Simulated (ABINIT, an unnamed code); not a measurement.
# Tb (P6_3/mmc): electron-phonon coupling, part 4 of 6

Wanted: the coupling constant λ of Tb (P6_3/mmc) at ambient pressure.

ABINIT 10.8.3; DFT PBE, scalar-relativistic, plane waves, PseudoDojo norm-conserving, 4f in core pseudopotentials.

So far. Step 7 (Dispersion): All branches are real along the path. Step 8 (Density of states): At 300 K the heat capacity has reached 99 % of the Dulong-Petit value. The relaxed cell has a = 3.619, c = 5.682 Å (conventional setting).

## Step 10: Coupling on the Fermi surface

The double-delta sum over the Fermi surface is done by tetrahedra, which need no width.

Contents of eph.abi:

```
# electron-phonon driver
optdriver 7
eph_task 1
getwfk_filepath "nscfo_WFK"
getddb_filepath "all_DDB"
getdvdb_filepath "all_DVDB"
ddb_ngqpt 3 3 2
eph_intmeth 2
eph_fsewin 0.15
symdynmat 0
dipdip 0
dipquad 0
quadquad 0
ph_ngqpt 12 12 12
ph_nqshift 1
ph_qshift 0.0 0.0 0.0
ph_intmeth 1
ph_smear 3.0 meV
ph_ndivsm 8
ph_nqpath 8
ph_qpath 
    0.0 0.0 0.0
    0.5 0.0 0.0
    0.33333333 0.33333333 0.0
    0.0 0.0 0.0
    0.0 0.0 0.5
    0.5 0.0 0.5
    0.33333333 0.33333333 0.5
    0.0 0.0 0.5
prtphdos 0

# basis, mesh and filling
ecut 21.0
ngkpt 24 24 12
nshiftk 1
shiftk 0.0 0.0 0.0
istwfk *1
occopt 7
tsmear 0.01
nband 18
nstep 100
diemac 1000000.0
prtebands 0
prtgsr 0

# cell and atoms
acell 3*1.0 Angstrom
rprim 
    3.618957994 0.0 0.0
    -1.809478997 3.134109558 0.0
    0.0 0.0 5.682467122
ntypat 1
znucl 65
natom 2
typat 1 1
xred 
    1/3 2/3 0.25
    2/3 1/3 0.75
pp_dirpath "./pseudo"
pseudos "Tb.upf"
```

On the command line:

```
mrgdv merge all_DVDB dfpt_gammao_POT1 dfpt_gammao_POT3 dfpt_qo_DS1_POT1 dfpt_qo_DS1_POT2 dfpt_qo_DS1_POT3 dfpt_qo_DS2_POT1 dfpt_qo_DS2_POT3 dfpt_qo_DS3_POT1 dfpt_qo_DS3_POT3 dfpt_qo_DS4_POT1 dfpt_qo_DS4_POT2 dfpt_qo_DS4_POT3 dfpt_qo_DS5_POT1 dfpt_qo_DS5_POT3
OMP_NUM_THREADS=1 mpirun -n 16 abinit eph.abi > eph.log
```

eph.abo, the main output file:

```text
[banners, grids, parts of the stress and lines that vanish by symmetry left out]
- input  file    -> eph.abi
- output file    -> eph.abo
- root for input  files -> ephi
- root for output files -> epho

 Symmetries : space group P6_3/m m c (#194); Bravais hP (primitive hexag.)
================================================================================
 Values of the parameters that define the memory need of the present run
     intxc =       0    ionmov =       0      iscf =       7    lmnmax =       7
     lnmax =       7     mgfft =      48  mpssoang =       4    mqgrid =    3001
     natom =       2  nloc_mem =       1    nspden =       1   nspinor =       1
    nsppol =       1      nsym =      24    n1xccc =    2501    ntypat =       1
    occopt =       7   xclevel =       2
-    mband =          18        mffmem =           1         mkmem =          27
       mpw =        2031          nfft =       43200          nkpt =         427
================================================================================
================================================================================

--------------------------------------------------------------------------------
------------- Echo of variables that govern the present computation ------------
--------------------------------------------------------------------------------
-
- outvars: echo of selected default values
-   iomode0 =  0 , fftalg0 =312 , wfoptalg0 =  0
-
- outvars: echo of global parameters not present in the input file
-  max_nthreads =    1
-
 -outvars: echo values of preprocessed input variables --------
            acell      1.8897261259E+00  1.8897261259E+00  1.8897261259E+00 Bohr
              amu      1.58925340E+02
        ddb_ngqpt        3    3    2
           dipdip           0
          dipquad           0
             ecut      2.10000000E+01 Hartree
       eph_fsewin      1.50000000E-01 Hartree
-          fftalg         312
           istwfk        1    0    0    0    0    0    0    0    0    0
                         0    0    1    0    0    0    0    0    0    0
                         0    0    0    0    0    0    0    0    0    0
                         0    0    0    0    0    0    0    0    0    0
                         0    0    0    0    0    0    0    0    0    0
                       outvar_i_n : Printing only first  50 k-points.
              ixc     -101130
              kpt      0.00000000E+00  0.00000000E+00  0.00000000E+00
                       4.16666667E-02  0.00000000E+00  0.00000000E+00
                       8.33333333E-02  0.00000000E+00  0.00000000E+00
                       1.25000000E-01  0.00000000E+00  0.00000000E+00
                       [...]
                       outvar_i_n : Printing only first  50 k-points.
         kptrlatt       24    0    0      0   24    0      0    0   12
          kptrlen      1.28859679E+02
P           mkmem          27
            natom           2
            nband          18
            ngfft          30      30      48
             nkpt         427
            nstep         100
             nsym          24
           ntypat           1
              occ      2.000000  2.000000  2.000000  2.000000  2.000000  2.000000
                       2.000000  2.000000  2.000000  2.000000  2.000000  0.000000
                       0.000000  0.000000  0.000000  0.000000  0.000000  0.000000
                       2.000000  2.000000  2.000000  2.000000  2.000000  2.000000
                       [...]
                       prtocc : prtvol=0, do not print more k-points.
           occopt           7
        optdriver           7
       ph_intmeth        1
        ph_ndivsm           8
         ph_ngqpt       12   12   12
        ph_nqpath           8
         ph_smear      1.10247967E-04 Hartree
        prtebands           0
           prtgsr           0
         prtphdos           0
         quadquad           0
            rprim      3.6189579940E+00  0.0000000000E+00  0.0000000000E+00
                      -1.8094789970E+00  3.1341095580E+00  0.0000000000E+00
                       0.0000000000E+00  0.0000000000E+00  5.6824671220E+00
          spgroup         194
        symdynmat        0
           symrel      1  0  0   0  1  0   0  0  1      -1  0  0   0 -1  0   0  0 -1
                       0  1  0   1  0  0   0  0  1       0 -1  0  -1  0  0   0  0 -1
                       1  1  0  -1  0  0   0  0  1      -1 -1  0   1  0  0   0  0 -1
                      -1  0  0   1  1  0   0  0  1       1  0  0  -1 -1  0   0  0 -1
                       [...]
            tnons      0.0000000  0.0000000  0.0000000     0.0000000  0.0000000  0.0000000
                       0.0000000  0.0000000  0.5000000     0.0000000  0.0000000  0.5000000
                       0.0000000  0.0000000  0.5000000     0.0000000  0.0000000  0.5000000
                       0.0000000  0.0000000  0.0000000     0.0000000  0.0000000  0.0000000
                       [...]
            typat      1  1
              wtk        0.00014    0.00087    0.00087    0.00087    0.00087    0.00087
                         0.00087    0.00087    0.00087    0.00087    0.00087    0.00087
                         0.00043    0.00087    0.00174    0.00174    0.00174    0.00174
                         0.00174    0.00174    0.00174    0.00174    0.00174    0.00174
                       [...]
                       outvars : Printing only first  50 k-points.
           xangst      1.1369788266E-17  2.0894063720E+00  1.4206167805E+00
                       1.8094789970E+00  1.0447031860E+00  4.2618503415E+00
            xcart      2.1485785931E-17  3.9484058088E+00  2.6845766450E+00
                       3.4194197349E+00  1.9742029044E+00  8.0537299350E+00
             xred      3.3333333333E-01  6.6666666667E-01  2.5000000000E-01
                       6.6666666667E-01  3.3333333333E-01  7.5000000000E-01
            znucl       65.00000

================================================================================

 chkinp: Checking input parameters for consistency.

================================================================================
== DATASET  1 ==================================================================
-   mpi_nproc: 16, omp_nthreads: 1 (-1 if OMP is not activated)

--- !DatasetInfo
iteration_state: {dtset: 1, }
dimensions: {natom: 2, nkpt: 427, mband: 18, nsppol: 1, nspinor: 1, nspden: 1, mpw: 2031, }
cutoff_energies: {ecut:  21.0, pawecutdg:  -1.0, }
electrons: {nelect:   2.20000000E+01, charge:   0.00000000E+00, occopt:   7.00000000E+00, tsmear:   1.00000000E-02, }
meta: {optdriver: 7, eph_task: 1, }
...

 mkfilename: getwfk from: nscfo_WFK

 mkfilename: getddb from: all_DDB

 mkfilename: getdvdb from: all_DVDB

- Reading GS states from WFK file: nscfo_WFK
- Reading DDB from file: all_DDB
- Reading DVDB from file: all_DVDB

  ==== Info on the Cryst% object ====
 Real(R)+Recip(G) space primitive vectors, cartesian coordinates (Bohr,Bohr^-1):
 R(1)=  6.8388395  0.0000000  0.0000000  G(1)=  0.1462236  0.0844223  0.0000000
 R(2)= -3.4194197  5.9226087  0.0000000  G(2)=  0.0000000  0.1688445  0.0000000
 R(3)=  0.0000000  0.0000000 10.7383066  G(3)=  0.0000000  0.0000000  0.0931246
 Unit cell volume ucvol=  4.3494190E+02 bohr^3
 Angles (23,13,12)=  9.00000000E+01  9.00000000E+01  1.20000000E+02 degrees
 Time-reversal symmetry is present
 Reduced atomic positions [iatom, xred, symbol]:
    1)    0.3333333  0.6666667  0.2500000  Tb
    2)    0.6666667  0.3333333  0.7500000  Tb

 DDB file with 6 blocks has been read.
- Cannot find dielectric tensor and Born effective charges in DDB file: all_DDB
 Values initialized with zeros.
- Cannot find quadrupole tensor in DDB file: all_DDB
 Values initialized with zeros.
       Homogeneous q point set in the B.Z.
 Grid q points  :       18
  1)   0.00000000E+00  0.00000000E+00  0.00000000E+00
  2)   3.33333333E-01  0.00000000E+00  0.00000000E+00
  3)  -3.33333333E-01  0.00000000E+00  0.00000000E+00
  4)   0.00000000E+00  3.33333333E-01  0.00000000E+00
  5)   3.33333333E-01  3.33333333E-01  0.00000000E+00
  6)  -3.33333333E-01  3.33333333E-01  0.00000000E+00
  7)   0.00000000E+00 -3.33333333E-01  0.00000000E+00
  8)   3.33333333E-01 -3.33333333E-01  0.00000000E+00
  9)  -3.33333333E-01 -3.33333333E-01  0.00000000E+00
 10)   0.00000000E+00  0.00000000E+00  5.00000000E-01
 11)   3.33333333E-01  0.00000000E+00  5.00000000E-01
 12)  -3.33333333E-01  0.00000000E+00  5.00000000E-01
 13)   0.00000000E+00  3.33333333E-01  5.00000000E-01
 14)   3.33333333E-01  3.33333333E-01  5.00000000E-01
 15)  -3.33333333E-01  3.33333333E-01  5.00000000E-01
 16)   0.00000000E+00 -3.33333333E-01  5.00000000E-01
 17)   3.33333333E-01 -3.33333333E-01  5.00000000E-01
 18)  -3.33333333E-01 -3.33333333E-01  5.00000000E-01

 The interatomic forces have been obtained

--- Pseudopotential description ------------------------------------------------
- pspini: atom type   1  psp file is ./pseudo/Tb.upf

   1.26817954E+03                                ecore*ucvol(ha*bohr**3)
--------------------------------------------------------------------------------

 Linear tetrahedron method.
 Mesh step:  10.0 (meV) with npts: 5727
 From emin: -43.1 to emax:  14.1 (eV)
 Number of k-points in the IBZ: 427
 Fermi level:   6.68002492E+00 (eV)
 Total electron DOS at Fermi level in states/eV:   3.83837537E+00
 Total number of electrons at eF:   22.0

- Writing electron DOS to file: epho_EDOS

 ==== Fermi surface info ====
 FS integration done with tetrahedron method
 Total number of k-points in the full mesh: 6912
 For spin: 1
    Number of BZ k-points close to the Fermi surface: 6912 [100.0 %]
    Maximum number of bands crossing the Fermi level: 10
    min band: 9
    Max band: 18

 q-point =    0.000000E+00    0.000000E+00    0.000000E+00
 Mode number    Frequency (Ha)  Linewidth (Ha)  Lambda(q,n)
    1        0.000000E+00    0.000000E+00    0.000000E+00
    2        0.000000E+00    0.000000E+00    0.000000E+00
    3        0.000000E+00    0.000000E+00    0.000000E+00
    4        2.789431E-04    3.021487E-05    1.183427E+00
    5        2.789431E-04    3.035095E-05    1.188757E+00
    6        4.730440E-04    2.220403E-05    3.023994E-01

 q-point =    3.333333E-01    0.000000E+00    0.000000E+00
 Mode number    Frequency (Ha)  Linewidth (Ha)  Lambda(q,n)
    1        2.195958E-04    2.115510E-06    1.336962E-01
    2        2.343503E-04    1.526348E-06    8.469829E-02
    3        3.807919E-04    2.074228E-05    4.359465E-01
    4        3.912215E-04    2.751842E-06    5.479365E-02
    5        4.151372E-04    1.469297E-05    2.598234E-01
    6        4.649883E-04    3.024246E-06    4.262702E-02

 q-point =    3.333333E-01    3.333333E-01    0.000000E+00
 Mode number    Frequency (Ha)  Linewidth (Ha)  Lambda(q,n)
    1        3.460601E-04    1.377450E-05    3.505296E-01
    2        3.460601E-04    1.366142E-05    3.476521E-01
[...]
q-point =    0.000000E+00    0.000000E+00    5.000000E-01
 Mode number    Frequency (Ha)  Linewidth (Ha)  Lambda(q,n)
[...]
q-point =    3.333333E-01    0.000000E+00    5.000000E-01
 Mode number    Frequency (Ha)  Linewidth (Ha)  Lambda(q,n)
[...]
6        4.510251E-04    4.023369E-06    6.027546E-02

 q-point =    3.333333E-01    3.333333E-01    5.000000E-01
 Mode number    Frequency (Ha)  Linewidth (Ha)  Lambda(q,n)
    1        2.097758E-04    7.617575E-06    5.275431E-01
    2        2.097758E-04    7.586694E-06    5.254045E-01
    3        4.364447E-04    5.070028E-06    8.111551E-02
    4        4.364447E-04    5.094969E-06    8.151454E-02
    5        4.561540E-04    5.706123E-06    8.357381E-02
    6        4.561540E-04    5.675073E-06    8.311904E-02

 lambda=   1.0197

== END DATASET(S) ==============================================================
================================================================================

 -outvars: echo values of variables after computation
            acell      1.8897261259E+00  1.8897261259E+00  1.8897261259E+00 Bohr
           etotal      0.0000000000E+00
            fcart      0.0000000000E+00  0.0000000000E+00  0.0000000000E+00
           strten      0.0000000000E+00  0.0000000000E+00  0.0000000000E+00
================================================================================
```

Read from the output:

- electron-phonon coupling constant: 1.020
- density of states at the Fermi level: 3.838 states/eV/cell
- logarithmic mean frequency weighted by the coupling: 101 K

Couplings of single modes at the solved wavevectors; frequencies and widths converted from Hartree. Mode couplings:

```csv
q (fractions),mode,frequency (cm⁻¹),lambda,linewidth (GHz)
0 0 0,4,61.2,1.183,198.8
0 0 0,5,61.2,1.189,199.7
0 0 0,6,103.8,0.3024,146.1
0.3333 0 0,1,48.2,0.1337,13.92
0.3333 0 0,2,51.4,0.0847,10.04
0.3333 0 0,3,83.6,0.4359,136.5
0.3333 0 0,4,85.9,0.0548,18.11
0.3333 0 0,5,91.1,0.2598,96.68
0.3333 0 0,6,102.1,0.0426,19.9
0.3333 0.3333 0,1,76,0.3505,90.63
0.3333 0.3333 0,2,76,0.3477,89.89
0.3333 0.3333 0,3,76.8,0.148,39.1
0.3333 0.3333 0,4,76.8,0.1483,39.18
0.3333 0.3333 0,5,92.3,0.0548,20.91
0.3333 0.3333 0,6,101,0.2016,92.13
0 0 0.5,1,45.1,0.0616,5.62
0 0 0.5,2,45.1,0.0618,5.64
0 0 0.5,3,45.1,0.0626,5.71
0 0 0.5,4,45.1,0.0622,5.68
0 0 0.5,5,81.5,0.1252,37.27
0 0 0.5,6,81.5,0.1252,37.27
0.3333 0 0.5,1,64.4,0.1482,27.55
0.3333 0 0.5,2,64.4,0.1482,27.54
0.3333 0 0.5,3,67.5,0.1119,22.88
0.3333 0 0.5,4,67.5,0.1119,22.88
0.3333 0 0.5,5,99,0.0603,26.47
0.3333 0 0.5,6,99,0.0603,26.47
0.3333 0.3333 0.5,1,46,0.5275,50.12
0.3333 0.3333 0.5,2,46,0.5254,49.92
0.3333 0.3333 0.5,3,95.8,0.0811,33.36
0.3333 0.3333 0.5,4,95.8,0.0815,33.52
0.3333 0.3333 0.5,5,100.1,0.0836,37.54
0.3333 0.3333 0.5,6,100.1,0.0831,37.34
```

The run also writes an interpolated α²F; it is smeared by 3 meV, which distorts soft spectra, and is not used here.

λ sums to 1.0 on the q mesh, where the acoustic modes at Γ count as zero; the strongest single coupling, 1.2, is that of mode 5 at q = (0 0 0) (the Gaussian sums give totals of 0.79 and 0.58), a spike that the Gaussian sums don't show.

(Part 4 of 6 ends here.)

[Host names and launcher messages were left out of these logs when they were recorded.]

[Logs are printed without paths, hosts, clocks, repeated set-up lines and the standing remarks that a program may print on its own settings, such as how far it seeks lower states.]

[Hosts, paths, dates, database ids (printed as entryN), source tags and the programs' standing remarks are cut or masked in the printed files.]
